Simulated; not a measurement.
# The gap of ZrSe2 (P-3m1): a ladder of methods and an error budget

Wanted: the gap of ZrSe2 (P-3m1) by functionals, hybrids and G0W0, carried to the basis limit, with what remains uncertain.

Program: an electronic-structure code. Level of theory: density functionals, hybrids, G0W0, plane waves, PAW. Results are calculated unless marked as measured.

**The experiments to reproduce.**

- Gap 1.2 eV: fundamental indirect gap, quoted from earlier experiment; bulk crystal (quoted in “Stress-Tuned Optical Transitions in Layered 1T-MX2 (M= Hf, Zr, Sn; X= S, Se) Crystals”, 2022, arxiv:2210.12074).

Most raw output is cut from this account.

In doubt: masses and optical values from hybrid runs of this build are listed as unsure (step 12), which bears on the screening that GW takes from such a start.

### Step 1. Starting point

Symmetry: P-3m1, No. 164, trigonal system. Conventional cell: a = 3.766 Å, b = 3.766 Å, c = 6.150 Å, α = 90.00°, β = 90.00°, γ = 120.00°. Zr has 6 Se at 2.69 Å nearest. Nearest to Se lie 3 Zr at 2.69 Å. Farther neighbours and most contacts between anions are not listed.

Geometry: measured lattice cell, ions relaxed with PBE; the structure entry is the Materials Project's. The runs that relaxed it are not among those shown.

### Step 2. PBE bands

Levels along a band path, at the cheap level, show where the edges lie and whether the meshes to come will hold them.

This step: DFT, PBE, plane waves, PAW; PAW set soft_1.

Input file input.yaml:

```yaml
crystal:
  lattice:
    - [3.766, 0.0, 0.0]
    - [-1.883, 3.261452, 0.0]
    - [0.0, 0.0, 6.15]
  atoms:
    - { symbol: Zr, position: [0.0, 0.0, 0.0] }
    - { symbol: Se, position: [0.6666666667, 0.3333333333, 0.7419461872] }
    - { symbol: Se, position: [0.3333333333, 0.6666666667, 0.2580538128] }
kpoints:
  mp_grid: { grid: [12, 12, 4] }
  band_path:
    path:
      - [[0.0, 0.0, 0.0], [0.49999998, 3.0e-08, 0.0], [0.33333332, 0.33333337, 0.0], [0.0, 0.0, 0.0], [0.0, 0.0, 0.5], [0.49999998, 3.0e-08, 0.5], [0.33333332, 0.33333337, 0.5], [0.0, 0.0, 0.5]]
      - [[0.49999998, 3.0e-08, 0.5], [0.49999998, 3.0e-08, 0.0]]
      - [[0.33333332, 0.33333337, 0.5], [0.33333332, 0.33333337, 0.0]]
    npoints: 10
hamiltonian:
  xc: pbe
  pseudopotentials: { kind: paw, paw: { folder: soft_1 } }
scf:
  occupations: { method: fermi_dirac, width: 0.02 }
  n_extra_bands: 5
output:
  eigenvalues: true
  write_density: true
  write_potential: true
  elf: true
  volumetric_format: npy
```

On the command line:

```
dft run input.yaml --threads 3 --pin off --max-ram 92160MiB --backend cuda --events-out ev --progress --plain --runs-dir out --devices 1 --max-vram 13GiB
```

Run time: 8.3 s. Hardware: 1 × NVIDIA H100 80GB HBM3 (shared by 6 runs) with 3 threads of AMD EPYC 7R13 (Zen 3), shared host; peak memory 0.94 GiB.

Numbers from this step:

```yaml
filled_bands: 22
gap: 0.2121 eV
valence_top_at: Γ
conduction_bottom_at: L
least_direct_gap: 1.044 eV
```

The gap is indirect, with the least direct gap 0.83 eV higher.

The electronic bands at the labelled points (eV, zero at the top of the highest nominally filled band):

| point | band 19 | band 20 | band 21 | band 22 | band 23 | band 24 | band 25 | band 26 |
| --- | --- | --- | --- | --- | --- | --- | --- | --- |
| Γ | -2.65 | -0.03 | -0.03 | 0.00 | 1.04 | 1.04 | 1.40 | 4.14 |
| halfway | -2.77 | -2.44 | -1.11 | -0.77 | 0.77 | 2.09 | 2.20 | 4.25 |
| M | -2.79 | -2.48 | -2.29 | -1.39 | 0.43 | 2.57 | 2.95 | 4.74 |
| halfway | -2.62 | -2.50 | -2.48 | -1.89 | 1.31 | 2.53 | 2.72 | 4.14 |
| K | -3.64 | -2.40 | -2.40 | -1.80 | 1.78 | 2.58 | 2.58 | 4.00 |
| halfway | -3.13 | -2.39 | -1.88 | -0.83 | 1.19 | 1.94 | 2.57 | 3.62 |
| Γ | -2.65 | -0.03 | -0.03 | 0.00 | 1.04 | 1.04 | 1.40 | 4.14 |
| halfway | -2.62 | -1.11 | -0.14 | -0.14 | 1.03 | 1.03 | 1.74 | 4.36 |
| A | -2.59 | -2.27 | -0.24 | -0.24 | 1.01 | 1.01 | 1.85 | 4.60 |
| halfway | -2.48 | -2.30 | -1.14 | -1.07 | 0.74 | 2.18 | 2.63 | 3.67 |
| L | -2.69 | -2.65 | -1.01 | -1.00 | 0.21 | 2.56 | 2.93 | 4.33 |
| halfway | -2.69 | -2.63 | -1.97 | -1.42 | 0.95 | 2.48 | 2.62 | 4.14 |
| H | -3.37 | -2.53 | -2.09 | -2.09 | 1.83 | 2.10 | 2.10 | 4.90 |
| halfway | -2.54 | -2.01 | -1.90 | -1.13 | 1.42 | 1.58 | 2.87 | 3.86 |
| A | -2.59 | -2.27 | -0.24 | -0.24 | 1.01 | 1.01 | 1.85 | 4.60 |
| jump to L | -2.69 | -2.65 | -1.01 | -1.00 | 0.21 | 2.56 | 2.93 | 4.33 |
| halfway | -2.63 | -2.60 | -1.62 | -1.18 | 0.37 | 2.56 | 2.94 | 4.64 |
| M | -2.79 | -2.48 | -2.29 | -1.39 | 0.43 | 2.57 | 2.95 | 4.74 |
| jump to H | -3.37 | -2.53 | -2.09 | -2.09 | 1.83 | 2.10 | 2.10 | 4.90 |
| halfway | -3.66 | -2.24 | -2.24 | -2.12 | 1.81 | 2.31 | 2.31 | 4.44 |
| K | -3.64 | -2.40 | -2.40 | -1.80 | 1.78 | 2.58 | 2.58 | 4.00 |

Valence density in the ac plane at fractional y = 0.000, with atoms of Zr within 0.2 Å of it. It is the smooth field of the valence electrons, not physical close to the nuclei.

Values in e/Å³, 22 rows by 14 columns, each cell a mean:
```
4.1 4.0 2.8 1.0 0.3 0.2 0.1 0.1 0.1 0.2 0.4 1.5 3.2 4.1
3.5 2.9 1.8 0.6 0.3 0.2 0.2 0.2 0.2 0.2 0.3 0.9 2.1 3.1
1.4 1.2 0.7 0.3 0.2 0.2 0.2 0.3 0.2 0.2 0.3 0.4 0.8 1.3
0.4 0.3 0.2 0.2 0.2 0.3 0.3 0.3 0.3 0.3 0.2 0.2 0.3 0.3
0.1 0.1 0.1 0.2 0.2 0.3 0.4 0.4 0.3 0.3 0.2 0.2 0.1 0.1
0.1 0.1 0.1 0.2 0.2 0.3 0.4 0.4 0.3 0.3 0.2 0.1 0.1 0.1
0.0 0.1 0.1 0.1 0.2 0.2 0.3 0.3 0.3 0.2 0.2 0.1 0.1 0.1
0.0 0.0 0.1 0.1 0.1 0.2 0.2 0.2 0.2 0.2 0.1 0.1 0.0 0.0
0.0 0.0 0.0 0.1 0.1 0.1 0.1 0.1 0.1 0.1 0.1 0.0 0.0 0.0
0.0 0.0 0.0 0.0 0.0 0.1 0.1 0.1 0.1 0.1 0.0 0.0 0.0 0.0
0.0 0.0 0.0 0.0 0.0 0.0 0.1 0.1 0.1 0.0 0.0 0.0 0.0 0.0
0.0 0.0 0.0 0.0 0.0 0.1 0.1 0.1 0.1 0.0 0.0 0.0 0.0 0.0
0.0 0.0 0.0 0.0 0.1 0.1 0.1 0.1 0.1 0.1 0.1 0.0 0.0 0.0
0.0 0.0 0.0 0.1 0.1 0.1 0.2 0.2 0.2 0.1 0.1 0.1 0.0 0.0
0.0 0.1 0.1 0.1 0.2 0.2 0.3 0.3 0.3 0.2 0.1 0.1 0.1 0.0
0.1 0.1 0.1 0.1 0.2 0.3 0.4 0.4 0.3 0.3 0.2 0.1 0.1 0.1
0.1 0.1 0.1 0.2 0.3 0.3 0.4 0.4 0.4 0.3 0.2 0.2 0.1 0.1
0.3 0.2 0.2 0.2 0.2 0.3 0.3 0.3 0.3 0.3 0.2 0.2 0.2 0.2
1.0 0.8 0.5 0.3 0.2 0.3 0.3 0.3 0.3 0.2 0.2 0.3 0.6 0.9
2.9 2.4 1.4 0.5 0.3 0.2 0.2 0.2 0.2 0.2 0.3 0.7 1.6 2.5
4.1 3.9 2.6 0.9 0.3 0.2 0.2 0.2 0.2 0.2 0.4 1.4 3.0 4.0
3.7 4.1 3.1 1.2 0.4 0.2 0.1 0.1 0.1 0.2 0.4 1.7 3.5 4.1
```
Columns run along a (3.8 Å), rows up along c (6.2 Å). Atoms in or near the plane, at fractional coordinates: Zr at (0.00, 0.00).

ELF in the ac plane at fractional y = 0.000, with atoms of Zr within 0.2 Å of it. It is the smooth field of the valence electrons, not physical close to the nuclei.

Ten even steps from '0' (0.01) to '9' (0.77), each cell a mean:
```
58962133212897
99942356422699
87423688753357
22136899985212
00157999997310
01268999998421
01257999987421
00146888875310
00023566653100
00001122211000
00000000000000
00000111110000
00013455542100
00135788875210
01257899987410
01268999997421
00258999997410
11136899986211
65324788863245
99832466532589
68962234312898
26972122213895
```
Columns run along a (3.8 Å), rows up along c (6.2 Å). Atoms in or near the plane, at fractional coordinates: Zr at (0.00, 0.00).

### Step 3. LDA

A second semilocal functional shows how much of the gap hangs on that choice alone.

This step: DFT, LDA, plane waves, PAW; PAW set soft_1.

input.yaml, the sections that differ from step 2:

```yaml
kpoints:
  mp_grid: { grid: [12, 12, 4] }
  band_path:
    path:
      - [0.0, 0.0, 0.0]
      - [0.49999998, 3.0e-08, 0.0]
      - [0.33333332, 0.33333337, 0.0]
      - [0.0, 0.0, 0.5]
      - [0.49999998, 3.0e-08, 0.5]
      - [0.33333332, 0.33333337, 0.5]
    npoints: 1
hamiltonian:
  xc: lda
  pseudopotentials: { kind: paw, paw: { folder: soft_1 }, xc_functional: pbe }
scf:
  occupations: { method: fixed }
  n_extra_bands: 5
# crystal, output: as in step 2
```

Run time: 7.9 s. Hardware: 1 × NVIDIA H100 80GB HBM3 (shared by 6 runs) with 3 threads; peak memory 0.94 GiB; 4.9 s of CPU time.

This step gave:

```yaml
gap: 0.1312 eV
valence_top_at: Γ
conduction_bottom_at: L
least_direct_gap: 0.9714 eV
```

The gap stands −0.08 eV against PBE.

### Step 4. PBE+SOC

Spin-orbit coupling can split or shift the edges; a non-collinear run measures by how much.

This step: DFT, PBE with spin-orbit coupling, plane waves, PAW; PAW set soft_1.

input.yaml, as its differences from that of step 3:

```diff
@@ -21,7 +21,10 @@
 hamiltonian:
-  xc: lda
-  pseudopotentials: { kind: paw, paw: { folder: soft_1 }, xc_functional: pbe }
+  xc: pbe
+  pseudopotentials: { kind: paw_fr, paw: { folder: soft_1 } }
 scf:
-  occupations: { method: fixed }
-  n_extra_bands: 5
+  occupations: { method: fermi_dirac, width: 0.02 }
+  n_extra_bands: 10
+magnetization:
+  noncollinear: true
+  spin_orbit: true
 output:
```

Elapsed: 16 s, on 1 × NVIDIA H100 80GB HBM3 (shared by 6 runs) with 3 threads; peak memory 1.1 GiB.

Numbers from this step:

```
gap                  : 0.07008 eV
valence top at       : Γ
conduction bottom at : L
least direct gap     : 0.8934 eV
```

The gap stands −0.14 eV against PBE.

### Step 5. HSE06

HSE06 mixes in a quarter of exact exchange at short range. Exchange couples all pairs of k points, which makes a full band path dear, so levels are read on the mesh and at chosen points.

This step: DFT, HSE06, plane waves, PAW; PAW set soft_1.

Input file input.yaml:

```yaml
crystal:
  lattice:
    - [3.766, 0.0, 0.0]
    - [-1.883, 3.261452, 0.0]
    - [0.0, 0.0, 6.15]
  atoms:
    - { symbol: Zr, position: [0.0, 0.0, 0.0] }
    - { symbol: Se, position: [0.6666666667, 0.3333333333, 0.7419461872] }
    - { symbol: Se, position: [0.3333333333, 0.6666666667, 0.2580538128] }
kpoints:
  mp_grid: { grid: [6, 6, 2] }
  band_path:
    path:
      - [0.0, 0.0, 0.0]
      - [0.49999998, 3.0e-08, 0.0]
      - [0.33333332, 0.33333337, 0.0]
      - [0.0, 0.0, 0.5]
      - [0.49999998, 3.0e-08, 0.5]
      - [0.33333332, 0.33333337, 0.5]
    npoints: 1
hamiltonian:
  xc: hse06
  pseudopotentials: { kind: paw, paw: { folder: soft_1 } }
scf:
  occupations: { method: fixed }
  n_extra_bands: 5
output:
  eigenvalues: true
```

Wall time 18 s (1 × NVIDIA H100 80GB HBM3 (shared by 6 runs) with 3 threads); peak memory 1.3 GiB.

Numbers from this step:

* gap: 0.8483 eV
* valence top at: Γ
* conduction bottom at: L
* least direct gap: 1.777 eV

The gap stands +0.64 eV against PBE.

### Step 6. PBE0

PBE0 keeps its quarter of exact exchange at all distances, which suits crystals with ε∞ near 4 best.

This step: DFT, PBE0, plane waves, PAW; PAW set soft_1.

input.yaml, as its differences from that of step 5:

```diff
@@ -21,3 +21,3 @@
 hamiltonian:
-  xc: hse06
+  xc: pbe0
   pseudopotentials: { kind: paw, paw: { folder: soft_1 } }
@@ -28 +28,5 @@
   eigenvalues: true
+  write_density: true
+  write_potential: true
+  elf: true
+  volumetric_format: npy
```

Elapsed: 23 s, on 1 × NVIDIA H100 80GB HBM3 (shared by 6 runs) with 3 threads; peak memory 1.3 GiB.

Numbers from this step:

* gap: 1.506 eV
* valence top at: Γ
* conduction bottom at: L
* least direct gap: 2.439 eV

The gap stands +1.29 eV against PBE.

### Step 7. Dielectric tensor

The response to a uniform field gives ε∞, a yardstick for the screening that GW builds on its mesh.

This step: dielectric response by perturbation theory, PBE, plane waves, PAW; PAW set soft_1.

Input file input.yaml:

```yaml
crystal:
  lattice:
    - [3.766, 0.0, 0.0]
    - [-1.883, 3.261452, 0.0]
    - [0.0, 0.0, 6.15]
  atoms:
    - { symbol: Zr, position: [0.0, 0.0, 0.0] }
    - { symbol: Se, position: [0.6666666667, 0.3333333333, 0.7419461872] }
    - { symbol: Se, position: [0.3333333333, 0.6666666667, 0.2580538128] }
kpoints:
  mp_grid: { grid: [6, 6, 4] }
hamiltonian:
  xc: pbe
  pseudopotentials: { kind: paw, paw: { folder: soft_1 } }
scf:
  occupations: { method: fixed }
dielectric: {}
```

Run time: 2.1 min. Hardware: 1 × NVIDIA H100 80GB HBM3 (shared by 6 runs) with 3 threads; peak memory 4.6 GiB; 3.7 min of CPU time.

Numbers from this step:

```
stated error of ε∞ : 0.13
```

One over ε∞ averages 0.08, well under the quarter of exact exchange in PBE0, which by this rule of thumb may open the gap too far, though a start with so narrow a gap overstates ε∞.

High-frequency dielectric tensor:

```
16.50  0.00  0.00
 0.00 16.50  0.00
 0.00  0.00  8.22
```

### Step 8. G0W0, 6×6×4 mesh, 79 empty bands, screening to 60 eV, PAW set soft_1 files

Now the one-shot GW correction: screening in the RPA, then the self-energy of the levels asked for. This step takes PAW set soft_1 files.

This step: G0W0 on PBE, plane waves, PAW; PAW set soft_1.

input.yaml, as its differences from that of step 7:

```diff
@@ -16,2 +16,7 @@
   occupations: { method: fixed }
-dielectric: {}
+gw:
+  n_empty_bands: 79
+  ecut_chi: 60
+  qp_bands: [v2, c2]
+  qp_kpoints: band_edges
+  screening: { model: contour_deformation }
```

The job ended after 22 s (1 × NVIDIA H100 80GB HBM3 (shared by 6 runs) with 3 threads; peak memory 1.1 GiB).

Numbers from this step:

```yaml
bands_summed: 101
rpa_eps_infinity_on_this_mesh_eigenvalues: 8.196, 23.38, 23.38
plane_waves_in_the_screening_matrix: 85
g0w0_gap_on_the_mesh: 0.7442 eV
k_of_the_valence_top: 0, 0, 0
k_of_the_conduction_bottom: 0, -0.5, -0.5
starting_gap_on_the_mesh: 0.1989 eV
least_direct_g0w0_gap_on_the_computed_points: 1.727 eV
```

The gap on the mesh goes from 0.20 eV to 0.74 eV, a correction of +0.55 eV. Between the two edge states, bare exchange in place of the xc potential would open the gap by 6.30 eV, and correlation takes back 5.76 eV.

### Step 9. G0W0, 6×6×4 mesh, 225 empty bands, screening to 120 eV, PAW set soft_1 files

Bands and screening cutoff are moved together, since each hides the error of the other.

input.yaml, as its differences from that of step 8:

```diff
@@ -17,4 +17,4 @@
 gw:
-  n_empty_bands: 79
-  ecut_chi: 60
+  n_empty_bands: 225
+  ecut_chi: 120
   qp_bands: [v2, c2]
```

It took 36 s on 1 × NVIDIA H100 80GB HBM3 (shared by 6 runs) with 3 threads; peak memory 1.4 GiB; 59 s of CPU time.

This step gave:

| Quantity | Value |
| --- | --- |
| bands summed | 247 |
| RPA ε∞ on this mesh (eigenvalues) | 8.177, 23.31, 23.31 |
| plane waves in the screening matrix | 233 |
| G0W0 gap on the mesh | 0.8888 eV |
| k of the valence top | 0, 0, 0 |
| k of the conduction bottom | 0, -0.5, -0.5 |
| starting gap on the mesh | 0.1989 eV |
| least direct G0W0 gap on the computed points | 1.847 eV |

Against the run with 6×6×4 mesh, 79 empty bands, screening to 60 eV, PAW set soft_1 files, the gap moves by +0.14 eV.

### Step 10. G0W0, 6×6×4 mesh, 485 empty bands, screening to 200 eV, PAW set soft_1 files

input.yaml, as its differences from that of step 9:

```diff
@@ -17,4 +17,4 @@
 gw:
-  n_empty_bands: 225
-  ecut_chi: 120
+  n_empty_bands: 485
+  ecut_chi: 200.0
   qp_bands: [v2, c2]
```

The job ended after 65 s (1 × NVIDIA H100 80GB HBM3 (shared by 6 runs) with 3 threads; peak memory 2.4 GiB).

Numbers from this step:

```yaml
bands_summed: 507
rpa_eps_infinity_on_this_mesh_eigenvalues: 8.175, 23.29, 23.29
plane_waves_in_the_screening_matrix: 525
q_points_in_the_mesh: 144
g0w0_gap_on_the_mesh: 0.9461 eV
k_of_the_valence_top: 0, 0, 0
k_of_the_conduction_bottom: 0, -0.5, -0.5
starting_gap_on_the_mesh: 0.1989 eV
z_at_the_valence_top: 0.7382
z_at_the_conduction_bottom: 0.7327
least_direct_g0w0_gap_on_the_computed_points: 1.891 eV
```

Against the run with 6×6×4 mesh, 225 empty bands, screening to 120 eV, PAW set soft_1 files, the gap moves by +0.06 eV.

Limits: finite bands, cutoff and mesh; no spin-orbit coupling; coarse k mesh. v1 is the top filled band, c1 the lowest empty one. The levels before and after the correction (eV, zero at the valence-band top of each column):

|  | conduction bottom | valence top |
| --- | --- | --- |
| Kohn-Sham | 0.20 | 0.00 |
| G0W0 | 0.95 | 0.00 |

|  | level | occupation | energy (eV) |
| --- | --- | --- | --- |
| Kohn-Sham | Γ v2 | 2 | -0.032 |
| Kohn-Sham | Γ v1 | 2 | 0.000 |
| Kohn-Sham | Γ c1-c2 | 0 | 1.028 |
| Kohn-Sham | (0 -0.5 -0.5) v2 | 2 | -1.010 |
| Kohn-Sham | (0 -0.5 -0.5) v1 | 2 | -0.999 |
| Kohn-Sham | (0 -0.5 -0.5) c1 | 0 | 0.199 |
| Kohn-Sham | (0 -0.5 -0.5) c2 | 0 | 2.544 |
| G0W0 | Γ v2 | 2 | -0.034 |
| G0W0 | Γ v1 | 2 | 0.000 |
| G0W0 | Γ c1-c2 | 0 | 1.891 |
| G0W0 | (0 -0.5 -0.5) v2 | 2 | -1.037 |
| G0W0 | (0 -0.5 -0.5) v1 | 2 | -1.045 |
| G0W0 | (0 -0.5 -0.5) c1 | 0 | 0.946 |
| G0W0 | (0 -0.5 -0.5) c2 | 0 | 3.461 |

How the two edges are built up, in eV (the quasiparticle level is the starting level plus Σx plus Σc less Vxc):

| run | edge | start | Σx | Σc | Vxc | Z | QP |
| --- | --- | --- | --- | --- | --- | --- | --- |
| 101 bands | valence top | 8.84 | -17.43 | 1.75 | -15.63 | 0.74 | 8.79 |
| 101 bands | conduction bottom | 9.04 | -9.92 | -4.01 | -14.43 | 0.74 | 9.54 |
| 247 bands | valence top | 8.84 | -17.43 | 1.35 | -15.63 | 0.74 | 8.39 |
| 247 bands | conduction bottom | 9.04 | -9.92 | -4.26 | -14.43 | 0.73 | 9.28 |
| 507 bands | valence top | 8.84 | -17.43 | 1.18 | -15.63 | 0.74 | 8.22 |
| 507 bands | conduction bottom | 9.04 | -9.92 | -4.38 | -14.43 | 0.73 | 9.17 |

### Step 11. G0W0@PBE, 6×6×2 mesh, 225 empty bands, screening to 120 eV, PAW set soft_1 files

A second mesh at equal bands and cutoff isolates the sampling error. Bands and cutoff differ from the step before, so it is read against an earlier run that matches them.

input.yaml, as its differences from that of step 10:

```diff
@@ -10,3 +10,3 @@
 kpoints:
-  mp_grid: { grid: [6, 6, 4] }
+  mp_grid: { grid: [6, 6, 2] }
 hamiltonian:
@@ -17,4 +17,4 @@
 gw:
-  n_empty_bands: 485
-  ecut_chi: 200.0
+  n_empty_bands: 225
+  ecut_chi: 120
   qp_bands: [v2, c2]
```

It took 22 s on 1 × NVIDIA H100 80GB HBM3 (shared by 6 runs) with 3 threads; peak memory 1.3 GiB; 31 s of CPU time.

This step gave:

```
bands summed                                 : 247
RPA ε∞ on this mesh (eigenvalues)            : 9.190, 23.77, 23.77
plane waves in the screening matrix          : 233
G0W0 gap on the mesh                         : 0.8805 eV
k of the valence top                         : 0, 0, 0
k of the conduction bottom                   : 0, -0.5, -0.5
starting gap on the mesh                     : 0.1932 eV
least direct G0W0 gap on the computed points : 1.835 eV
```

Against the run with 6×6×4 mesh, 225 empty bands, screening to 120 eV, PAW set soft_1 files, the gap moves by −0.008 eV.

### Step 12. G0W0@HSE06, 6×6×4 mesh, 225 empty bands, screening to 120 eV, PAW set soft_1 files

One-shot GW remembers its start. Another functional's orbitals and levels show by how much.

This step: G0W0 on HSE06, plane waves, PAW; PAW set soft_1.

input.yaml, as its differences from that of step 11:

```diff
@@ -10,5 +10,5 @@
 kpoints:
-  mp_grid: { grid: [6, 6, 2] }
+  mp_grid: { grid: [6, 6, 4] }
 hamiltonian:
-  xc: pbe
+  xc: hse06
   pseudopotentials: { kind: paw, paw: { folder: soft_1 } }
```

Wall time 97 s (1 × NVIDIA H100 80GB HBM3 (shared by 6 runs) with 3 threads); peak memory 1.9 GiB.

This step gave:

```
bands summed                                 : 247
RPA ε∞ on this mesh (eigenvalues)            : 5.753, 12.28, 12.28
plane waves in the screening matrix          : 233
G0W0 gap on the mesh                         : 1.074 eV
k of the valence top                         : 0, 0, 0
k of the conduction bottom                   : 0, -0.5, -0.5
starting gap on the mesh                     : 0.8447 eV
least direct G0W0 gap on the computed points : 2.031 eV
```

Against the run with 6×6×4 mesh, 225 empty bands, screening to 120 eV, PAW set soft_1 files on PBE, the gap moves by +0.19 eV, while the start moved by +0.65 eV.

[end of part 1 of 2]

[Paths, hosts, dates, memory and timing lines, banners, echoed tables and standing remarks are left out of the program output.]

[Logs are printed without paths, hosts, clocks, repeated set-up lines and the standing remarks that a program may print on its own settings, such as how far it seeks lower states.]

[Runs of the session that timed out or met a known fault of the program may be left out.]

[Cells called generated may have been cut or substituted from an entry of the Crystallography Open Database or the Materials Project.]

[Hosts, paths, dates, database ids (printed as entryN), source tags and the programs' standing remarks are cut or masked in the printed files.]
